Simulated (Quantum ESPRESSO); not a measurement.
# ZnO (zincite): band edges, effective masses and transport, part 4 of 6

Aim: where do the bands of ZnO (zincite) have their extrema, how heavy are electrons and holes, and what Seebeck coefficient follows?

Quantum ESPRESSO 7.5; DFT PBEsol, scalar-relativistic, plane waves, GBRV ultrasoft pseudopotentials.

So far, gap on the ground-state mesh (eV): step 2 (a first look on a coarse mesh) 0.718; step 3 (relaxing the structure) 0.722. The relaxed cell has a = 3.231, c = 5.216 Å (conventional setting).

## (5) Band mesh and path

A mesh of 18×18×8 points at fixed density shows where the extrema lie and feeds the interpolation.

nscf.in reads:

```
 &control
  verbosity = 'high'
    calculation='nscf',
    prefix='x',
    outdir='./tmp',
    pseudo_dir='./pseudo',
 /
 &system
  nbnd = 36
    ibrav=0,
    nat=4,
    ntyp=2,
    ecutwfc=45.0,
    ecutrho=270.0,
    occupations='fixed',
 /
 &electrons
  diago_full_acc = .true.
  diago_thr_init = 1.0d-9
    conv_thr=1.0d-12,
    mixing_beta=0.7,
    electron_maxstep=100,
 /
ATOMIC_SPECIES
 Zn     65.3800  Zn.upf
 O      15.9990  O.upf
CELL_PARAMETERS angstrom
     3.230825078    0.000000000    0.000000000
    -1.615412539    2.797976593    0.000000000
     0.000000000    0.000000000    5.215962323
ATOMIC_POSITIONS crystal
 Zn     0.333333333   0.666666667   0.500050309
 Zn     0.666666667   0.333333333   0.000050309
 O      0.666666667   0.333333333   0.378959691
 O      0.333333333   0.666666667   0.878959691
K_POINTS automatic
 18 18 8 0 0 0
```

The run is started by

```bash
$ OMP_NUM_THREADS=1 mpirun -n 4 pw.x -nk 4 -in nscf.in > nscf.out
```

What it wrote:

```text
[banner, memory and clock lines left out]
Program PWSCF v.7.5

     Atomic positions and unit cell read from directory:
     ./tmp/x.save/

     Message from routine setup:
     using ibrav=0 with symmetry is DISCOURAGED, use correct ibrav instead

     G-vector sticks info

     bravais-lattice index     =            0
     lattice parameter (alat)  =       6.1054  a.u.
     unit-cell volume          =     318.1915 (a.u.)^3
     number of atoms/cell      =            4
     number of atomic types    =            2
     number of electrons       =        52.00
     number of Kohn-Sham states=           36
     kinetic-energy cutoff     =      45.0000  Ry
     charge density cutoff     =     270.0000  Ry
     Exchange-correlation= SLA  PW   PSX  PSC
                           (   1   4  10   8   0   0   0)

     celldm(1)=   6.105375  celldm(2)=   0.000000  celldm(3)=   0.000000
     celldm(4)=   0.000000  celldm(5)=   0.000000  celldm(6)=   0.000000

     crystal axes: (cart. coord. in units of alat)
               a(1) = (   1.000000   0.000000   0.000000 )
               a(2) = (  -0.500000   0.866025   0.000000 )
               a(3) = (   0.000000   0.000000   1.614437 )

     reciprocal axes: (cart. coord. in units 2 pi/alat)
               b(1) = (  1.000000  0.577350 -0.000000 )
               b(2) = (  0.000000  1.154701  0.000000 )
               b(3) = (  0.000000 -0.000000  0.619411 )

     PseudoPot. # 1 for Zn read from file:
     ./pseudo/Zn.upf
     Pseudo is Ultrasoft, Zval = 20.0
     Using radial grid of  943 points,  6 beta functions with:
                l(1) =   0
                l(2) =   0
                l(3) =   1
                l(4) =   1
                l(5) =   2
                l(6) =   2
     Q(r) pseudized with  8 coefficients,  rinner =    1.100   1.100   1.100
                                                       1.100   1.100

     PseudoPot. # 2 for O  read from file:
     ./pseudo/O.upf
     Pseudo is Ultrasoft + core correction, Zval =  6.0
     Using radial grid of  737 points,  5 beta functions with:
                l(1) =   0
                l(2) =   0
                l(3) =   1
                l(4) =   1
                l(5) =   2
     Q(r) pseudized with  8 coefficients,  rinner =    0.900   0.900   0.900
                                                       0.900   0.900

     atomic species   valence    mass     pseudopotential
     Zn               20.00    65.38000     Zn( 1.00)
     O                 6.00    15.99900     O ( 1.00)

     12 Sym. Ops. (no inversion) found ( 6 have fractional translation)

   Cartesian axes

     site n.     atom                  positions (alat units)
         1        Zn     tau(   1) = (  -0.0000000   0.5773503   0.8072995  )
         2        Zn     tau(   2) = (   0.5000000   0.2886751   0.0000812  )
         3        O      tau(   3) = (   0.5000000   0.2886751   0.6118064  )
         4        O      tau(   4) = (  -0.0000000   0.5773503   1.4190247  )

   Crystallographic axes

     site n.     atom                  positions (cryst. coord.)
         1        Zn     tau(   1) = (  0.3333333  0.6666667  0.5000503  )
         2        Zn     tau(   2) = (  0.6666667  0.3333333  0.0000503  )
         3        O      tau(   3) = (  0.6666667  0.3333333  0.3789597  )
         4        O      tau(   4) = (  0.3333333  0.6666667  0.8789597  )

     number of k points=   185
                       cart. coord. in units 2pi/alat
        k(    1) = (   0.0000000   0.0000000   0.0000000), wk =   0.0007716
        k(    2) = (   0.0000000   0.0000000   0.0774264), wk =   0.0015432
        k(    3) = (   0.0000000   0.0000000   0.1548528), wk =   0.0015432
        k(    4) = (   0.0000000   0.0000000   0.2322792), wk =   0.0015432
        k(    5) = (   0.0000000   0.0000000  -0.3097056), wk =   0.0007716
        k(    6) = (   0.0000000   0.0641500   0.0000000), wk =   0.0046296
        [...]

                       cryst. coord.
        k(    1) = (   0.0000000   0.0000000   0.0000000), wk =   0.0007716
        k(    2) = (   0.0000000   0.0000000   0.1250000), wk =   0.0015432
        k(    3) = (   0.0000000   0.0000000   0.2500000), wk =   0.0015432
        k(    4) = (   0.0000000   0.0000000   0.3750000), wk =   0.0015432
        k(    5) = (   0.0000000   0.0000000  -0.5000000), wk =   0.0007716
        k(    6) = (   0.0000000   0.0555556   0.0000000), wk =   0.0046296
        [...]

     Dense  grid:    23787 G-vectors     FFT dimensions: (  32,  32,  54)

     Smooth grid:    12961 G-vectors     FFT dimensions: (  27,  27,  48)

     Dynamical RAM for                 wfc:       0.89 MB

     Dynamical RAM for     wfc (w. buffer):       0.89 MB

     Dynamical RAM for           str. fact:       0.73 MB

     Dynamical RAM for           local pot:       0.00 MB

     Dynamical RAM for          nlocal pot:       1.53 MB

     Dynamical RAM for                qrad:       2.64 MB

     Dynamical RAM for          rho,v,vnew:       2.35 MB

     Dynamical RAM for           G-vectors:       1.46 MB

     Dynamical RAM for          h,s,v(r/c):       0.24 MB

     Dynamical RAM for          <psi|beta>:       0.03 MB

     Dynamical RAM for                 psi:       1.78 MB

     Dynamical RAM for                hpsi:       1.78 MB

     Dynamical RAM for                spsi:       1.78 MB

     Dynamical RAM for      wfcinit/wfcrot:       1.81 MB

     Dynamical RAM for           addusdens:      17.33 MB

     Check: negative core charge=   -0.000003

     The potential is recalculated from file :
     ./tmp/x.save/charge-density

     Starting wfcs are   34 randomized atomic wfcs +    2 random wfcs

     Band Structure Calculation
     Davidson diagonalization with overlap

     Computing kpt #:     1  of    47 on this pool

     Computing kpt #:     2  of    47 on this pool

     Computing kpt #:     3  of    47 on this pool

     Computing kpt #:     4  of    47 on this pool

     Computing kpt #:     5  of    47 on this pool

     Computing kpt #:     6  of    47 on this pool

     Computing kpt #:     7  of    47 on this pool

     Computing kpt #:     8  of    47 on this pool

     Computing kpt #:     9  of    47 on this pool

     Computing kpt #:    10  of    47 on this pool

     Computing kpt #:    11  of    47 on this pool

     Computing kpt #:    12  of    47 on this pool

     Computing kpt #:    13  of    47 on this pool

     Computing kpt #:    14  of    47 on this pool

     Computing kpt #:    15  of    47 on this pool

     Computing kpt #:    16  of    47 on this pool

[...]
Computing kpt #:    40  of    47 on this pool

     Computing kpt #:    41  of    47 on this pool

     Computing kpt #:    42  of    47 on this pool

     Computing kpt #:    43  of    47 on this pool

     Computing kpt #:    44  of    47 on this pool

     Computing kpt #:    45  of    47 on this pool

     Computing kpt #:    46  of    47 on this pool

     Computing kpt #:    47  of    47 on this pool

     ethr =  1.00E-09,  avg # of iterations = 16.0

     End of band structure calculation

          k = 0.0000 0.0000 0.0000 (  1653 PWs)   bands (ev):

  -114.2927-114.2924 -68.6528 -68.6501 -68.6477 -68.6477 -68.6474 -68.6474
    -9.2556  -8.4905   3.0337   3.0378   3.0378   3.0809   3.2341   3.2341
     4.2552   4.2552   4.4720   4.4720   4.7498   8.0084   8.0084   8.7263
     8.8212   8.8212   9.5428  14.0063  16.9303  21.6926  21.6926  22.7251
    22.9692  22.9692  25.2316  26.9365

          k = 0.0000 0.0000 0.0774 (  1641 PWs)   bands (ev):

  -114.2927-114.2924 -68.6527 -68.6500 -68.6477 -68.6477 -68.6474 -68.6474
    -9.2282  -8.5215   2.9704   3.0417   3.0417   3.0495   3.2226   3.2226
     4.2666   4.2666   4.4674   4.4674   4.9269   8.0399   8.0399   8.3463
     8.7910   8.7910   9.9731  13.8678  17.0523  21.6929  21.6929  22.1540
    22.8514  22.8514  25.4595  27.1060

          k = 0.0000 0.0000 0.1549 (  1635 PWs)   bands (ev):

  -114.2926-114.2924 -68.6524 -68.6503 -68.6476 -68.6476 -68.6474 -68.6474
    -9.1494  -8.6086   2.8577   2.9681   3.0543   3.0543   3.1919   3.1919
     4.2977   4.2977   4.4523   4.4523   5.3659   7.7582   8.1293   8.1293
     8.7045   8.7045  10.6932  13.4829  17.4082  21.0059  21.7141  21.7141
    22.5673  22.5673  25.8723  27.5785

          k = 0.0000 0.0000 0.2323 (  1647 PWs)   bands (ev):

  -114.2926-114.2925 -68.6517 -68.6506 -68.6477 -68.6477 -68.6476 -68.6476
    -9.0295  -8.7369   2.7915   2.8713   3.0771   3.0771   3.1510   3.1510
     4.3407   4.3407   4.4249   4.4249   5.9317   7.1539   8.2626   8.2626
     8.5740   8.5740  11.4640  12.9139  17.9887  19.8223  21.7978  21.7978
    22.2445  22.2445  26.3591  27.5704

     [... levels at further points cut ...]
          k = 0.3333 0.5774-0.3097 (  1596 PWs)   bands (ev):

  -114.2923-114.2923 -68.6513 -68.6513 -68.6488 -68.6488 -68.6488 -68.6488
    -8.3396  -8.3396   2.9921   2.9921   3.2312   3.2312   3.8147   3.8147
     4.2562   4.2562   4.8007   4.8007   5.0605   5.0605   6.0708   6.0708
     7.5329   7.5329  16.7070  16.7070  16.7651  16.7651  17.6460  17.6460
    24.3331  24.3331  24.8261  24.8261

     highest occupied, lowest unoccupied level (ev):     8.8212    9.5428

     XML data file, pseudopotentials, collected wavefunctions
```

Elapsed: 17 s, on 4 MPI ranks of Arm Neoverse V2, shared host; peak memory 0.08 GiB.

This step gave:

| Quantity | Value |
| --- | --- |
| gap on the band mesh | 0.7216 eV |

## (6) Bands along a path

The levels are followed along a path through the zone.

A path through the symmetry points, for the eye.

bands.in, as its differences from nscf.in of step 5:

```diff
@@ -2,3 +2,3 @@
   verbosity = 'high'
-    calculation='nscf',
+    calculation='bands',
     prefix='x',
@@ -35,3 +35,12 @@
  O      0.333333333   0.666666667   0.878959691
-K_POINTS automatic
- 18 18 8 0 0 0
+K_POINTS crystal
+ 75
+   0.000000000  0.000000000  0.000000000 1
+   0.062500000  0.000000000  0.000000000 1
+   0.125000000  0.000000000  0.000000000 1
+   0.187500000  0.000000000  0.000000000 1
+   0.250000000  0.000000000  0.000000000 1
+   0.312500000  0.000000000  0.000000000 1
+   0.375000000  0.000000000  0.000000000 1
+   0.437500000  0.000000000  0.000000000 1
+      [... 67 more points cut here ...]
```

The run is started by

```bash
$ OMP_NUM_THREADS=1 mpirun -n 4 pw.x -nk 4 -in bands.in > bands.out
```

What it wrote:

```text
[banner, memory and clock lines left out]
Program PWSCF v.7.5

     Atomic positions and unit cell read from directory:
     ./tmp/x.save/

     Message from routine setup:
     using ibrav=0 with symmetry is DISCOURAGED, use correct ibrav instead

     G-vector sticks info

     bravais-lattice index     =            0
     lattice parameter (alat)  =       6.1054  a.u.
     unit-cell volume          =     318.1915 (a.u.)^3
     number of atoms/cell      =            4
     number of atomic types    =            2
     number of electrons       =        52.00
     number of Kohn-Sham states=           36
     kinetic-energy cutoff     =      45.0000  Ry
     charge density cutoff     =     270.0000  Ry
     Exchange-correlation= SLA  PW   PSX  PSC
                           (   1   4  10   8   0   0   0)

     celldm(1)=   6.105375  celldm(2)=   0.000000  celldm(3)=   0.000000
     celldm(4)=   0.000000  celldm(5)=   0.000000  celldm(6)=   0.000000

     crystal axes: (cart. coord. in units of alat)
               a(1) = (   1.000000   0.000000   0.000000 )
               a(2) = (  -0.500000   0.866025   0.000000 )
               a(3) = (   0.000000   0.000000   1.614437 )

     reciprocal axes: (cart. coord. in units 2 pi/alat)
               b(1) = (  1.000000  0.577350 -0.000000 )
               b(2) = (  0.000000  1.154701  0.000000 )
               b(3) = (  0.000000 -0.000000  0.619411 )

     PseudoPot. # 1 for Zn read from file:
     ./pseudo/Zn.upf
     Pseudo is Ultrasoft, Zval = 20.0
     Using radial grid of  943 points,  6 beta functions with:
                l(1) =   0
                l(2) =   0
                l(3) =   1
                l(4) =   1
                l(5) =   2
                l(6) =   2
     Q(r) pseudized with  8 coefficients,  rinner =    1.100   1.100   1.100
                                                       1.100   1.100

     PseudoPot. # 2 for O  read from file:
     ./pseudo/O.upf
     Pseudo is Ultrasoft + core correction, Zval =  6.0
     Using radial grid of  737 points,  5 beta functions with:
                l(1) =   0
                l(2) =   0
                l(3) =   1
                l(4) =   1
                l(5) =   2
     Q(r) pseudized with  8 coefficients,  rinner =    0.900   0.900   0.900
                                                       0.900   0.900

     atomic species   valence    mass     pseudopotential
     Zn               20.00    65.38000     Zn( 1.00)
     O                 6.00    15.99900     O ( 1.00)

     12 Sym. Ops. (no inversion) found ( 6 have fractional translation)

   Cartesian axes

     site n.     atom                  positions (alat units)
         1        Zn     tau(   1) = (  -0.0000000   0.5773503   0.8072995  )
         2        Zn     tau(   2) = (   0.5000000   0.2886751   0.0000812  )
         3        O      tau(   3) = (   0.5000000   0.2886751   0.6118064  )
         4        O      tau(   4) = (  -0.0000000   0.5773503   1.4190247  )

   Crystallographic axes

     site n.     atom                  positions (cryst. coord.)
         1        Zn     tau(   1) = (  0.3333333  0.6666667  0.5000503  )
         2        Zn     tau(   2) = (  0.6666667  0.3333333  0.0000503  )
         3        O      tau(   3) = (  0.6666667  0.3333333  0.3789597  )
         4        O      tau(   4) = (  0.3333333  0.6666667  0.8789597  )

     number of k points=    75
                       cart. coord. in units 2pi/alat
        k(    1) = (   0.0000000   0.0000000   0.0000000), wk =   0.0266667
        k(    2) = (   0.0625000   0.0360844   0.0000000), wk =   0.0266667
        k(    3) = (   0.1250000   0.0721688   0.0000000), wk =   0.0266667
        k(    4) = (   0.1875000   0.1082532   0.0000000), wk =   0.0266667
        k(    5) = (   0.2500000   0.1443376   0.0000000), wk =   0.0266667
        k(    6) = (   0.3125000   0.1804220   0.0000000), wk =   0.0266667
        [...]

                       cryst. coord.
        k(    1) = (   0.0000000   0.0000000   0.0000000), wk =   0.0266667
        k(    2) = (   0.0625000   0.0000000   0.0000000), wk =   0.0266667
        k(    3) = (   0.1250000   0.0000000   0.0000000), wk =   0.0266667
        k(    4) = (   0.1875000   0.0000000   0.0000000), wk =   0.0266667
        k(    5) = (   0.2500000   0.0000000   0.0000000), wk =   0.0266667
        k(    6) = (   0.3125000   0.0000000   0.0000000), wk =   0.0266667
        [...]

     Dense  grid:    23787 G-vectors     FFT dimensions: (  32,  32,  54)

     Smooth grid:    12961 G-vectors     FFT dimensions: (  27,  27,  48)

     Dynamical RAM for                 wfc:       0.89 MB

     Dynamical RAM for     wfc (w. buffer):       0.89 MB

     Dynamical RAM for           str. fact:       0.73 MB

     Dynamical RAM for           local pot:       0.00 MB

     Dynamical RAM for          nlocal pot:       1.53 MB

     Dynamical RAM for                qrad:       2.64 MB

     Dynamical RAM for          rho,v,vnew:       2.35 MB

     Dynamical RAM for           G-vectors:       1.46 MB

     Dynamical RAM for          h,s,v(r/c):       0.24 MB

     Dynamical RAM for          <psi|beta>:       0.03 MB

     Dynamical RAM for                 psi:       1.78 MB

     Dynamical RAM for                hpsi:       1.78 MB

     Dynamical RAM for                spsi:       1.78 MB

     Dynamical RAM for      wfcinit/wfcrot:       1.81 MB

     Dynamical RAM for           addusdens:      17.33 MB

     Check: negative core charge=   -0.000003

     The potential is recalculated from file :
     ./tmp/x.save/charge-density

     Starting wfcs are   34 randomized atomic wfcs +    2 random wfcs

     Band Structure Calculation
     Davidson diagonalization with overlap

     Computing kpt #:     1  of    19 on this pool

     Computing kpt #:     2  of    19 on this pool

     Computing kpt #:     3  of    19 on this pool

     Computing kpt #:     4  of    19 on this pool

     Computing kpt #:     5  of    19 on this pool

     Computing kpt #:     6  of    19 on this pool

     Computing kpt #:     7  of    19 on this pool

     Computing kpt #:     8  of    19 on this pool

     Computing kpt #:     9  of    19 on this pool

     Computing kpt #:    10  of    19 on this pool

     Computing kpt #:    11  of    19 on this pool

     Computing kpt #:    12  of    19 on this pool

     Computing kpt #:    13  of    19 on this pool

     Computing kpt #:    14  of    19 on this pool

     Computing kpt #:    15  of    19 on this pool

     Computing kpt #:    16  of    19 on this pool

     Computing kpt #:    17  of    19 on this pool

     Computing kpt #:    18  of    19 on this pool

     Computing kpt #:    19  of    19 on this pool

     ethr =  1.00E-09,  avg # of iterations = 16.9

     End of band structure calculation

          k = 0.0000 0.0000 0.0000 (  1653 PWs)   bands (ev):

  -114.2927-114.2924 -68.6528 -68.6501 -68.6477 -68.6477 -68.6474 -68.6474
    -9.2556  -8.4905   3.0337   3.0378   3.0378   3.0809   3.2341   3.2341
     4.2552   4.2552   4.4720   4.4720   4.7498   8.0084   8.0084   8.7263
     8.8212   8.8212   9.5428  14.0063  16.9303  21.6926  21.6926  22.7251
    22.9692  22.9692  25.2316  26.9365

          k = 0.0625 0.0361 0.0000 (  1647 PWs)   bands (ev):

  -114.2927-114.2924 -68.6528 -68.6500 -68.6479 -68.6478 -68.6474 -68.6474
    -9.2325  -8.4800   3.0074   3.0507   3.0680   3.0974   3.2314   3.2521
     4.2455   4.2535   4.4742   4.4879   4.7448   7.8585   7.9537   8.4883
     8.7011   8.7922   9.9240  14.1794  16.9278  21.2061  21.7299  22.6275
    22.8338  23.0296  25.1205  26.5783

          k = 0.1250 0.0722 0.0000 (  1645 PWs)   bands (ev):

  -114.2926-114.2924 -68.6526 -68.6500 -68.6481 -68.6480 -68.6476 -68.6474
    -9.1656  -8.4505   2.9347   3.0870   3.1290   3.1551   3.2441   3.3049
     4.2178   4.2513   4.4796   4.5345   4.7313   7.4441   7.7989   8.0042
     8.6206   8.7081  10.5669  14.6391  16.9187  20.2462  21.8384  21.8935
    22.9508  23.1415  24.4072  26.1513

          k = 0.1875 0.1083 0.0000 (  1645 PWs)   bands (ev):

  -114.2926-114.2924 -68.6526 -68.6501 -68.6485 -68.6481 -68.6480 -68.6474
    -9.0620  -8.4078   2.8429   3.1387   3.1390   3.2240   3.3701   3.3888
     4.1772   4.2564   4.4866   4.6006   4.7230   6.8764   7.5395   7.5677
     8.4845   8.5778  11.2783  15.2493  16.8968  19.2561  21.0867  21.9994
    22.6327  23.1433  24.0017  26.1292

     [... levels at further points cut ...]
          k = 0.3333 0.5774 0.0000 (  1632 PWs)   bands (ev):

  -114.2924-114.2924 -68.6511 -68.6511 -68.6494 -68.6492 -68.6492 -68.6485
    -8.3509  -8.3509   2.9818   3.3885   3.3885   3.7213   4.0281   4.0281
     4.1705   4.3153   4.3318   4.3318   5.0121   5.2590   5.2590   6.8541
     6.8541   7.0463  16.3277  16.5247  16.5247  16.8740  19.5299  19.5299
    21.7934  22.6012  22.6012  30.0021

     XML data file, pseudopotentials, collected wavefunctions
```

Elapsed: 7.7 s, on 4 MPI ranks; peak memory 0.08 GiB; 30 s of CPU time.

Electronic bands along the path, in eV, zero at the Fermi or highest occupied level of the dense run; v1 is the highest filled band, c1 the lowest empty one:

| point | v4 | v3 | v2 | v1 | c1 | c2 |
| --- | --- | --- | --- | --- | --- | --- |
| Γ | -0.81 | -0.10 | 0.00 | 0.00 | 0.72 | 5.18 |
| halfway | -1.73 | -1.53 | -0.53 | -0.40 | 3.21 | 7.02 |
| M | -2.89 | -2.32 | -1.33 | -0.86 | 5.75 | 6.75 |
| halfway | -3.24 | -2.44 | -1.58 | -1.23 | 6.45 | 7.36 |
| K | -3.56 | -1.97 | -1.97 | -1.77 | 7.51 | 7.70 |
| halfway | -2.32 | -1.74 | -0.67 | -0.65 | 3.78 | 7.39 |
| Γ | -0.81 | -0.10 | 0.00 | 0.00 | 0.72 | 5.18 |
| halfway | -0.69 | -0.69 | -0.12 | -0.12 | 1.87 | 4.66 |
| A | -0.40 | -0.40 | -0.40 | -0.40 | 3.40 | 3.40 |
| halfway | -1.36 | -1.36 | -0.95 | -0.95 | 4.71 | 4.71 |
| L | -1.54 | -1.54 | -1.41 | -1.41 | 5.61 | 5.61 |
| halfway | -2.18 | -2.18 | -1.32 | -1.32 | 6.39 | 6.39 |
| H | -2.75 | -2.75 | -1.29 | -1.29 | 7.89 | 7.89 |
| halfway | -1.45 | -1.45 | -1.24 | -1.24 | 5.11 | 5.11 |
| A | -0.40 | -0.40 | -0.40 | -0.40 | 3.40 | 3.40 |
| jump to L | -1.54 | -1.54 | -1.41 | -1.41 | 5.61 | 5.61 |
| halfway | -2.30 | -2.07 | -1.18 | -1.05 | 5.42 | 6.39 |
| M | -2.89 | -2.32 | -1.33 | -0.86 | 5.75 | 6.75 |
| jump to H | -2.75 | -2.75 | -1.29 | -1.29 | 7.89 | 7.89 |
| halfway | -3.46 | -2.07 | -1.62 | -1.62 | 7.65 | 7.78 |
| K | -3.56 | -1.97 | -1.97 | -1.77 | 7.51 | 7.70 |

The path shows a direct gap of 0.72 eV (valence top at Γ, conduction bottom at Γ).

[end of part 4 of 6]

[Launcher and loader lines and one remark on files are left out of these logs.]

[Logs are printed without paths, hosts, clocks, repeated set-up lines and the standing remarks that a program may print on its own settings, such as how far it seeks lower states.]

[Hosts, paths, dates, database ids (printed as entryN), source tags and the programs' standing remarks are cut or masked in the printed files.]
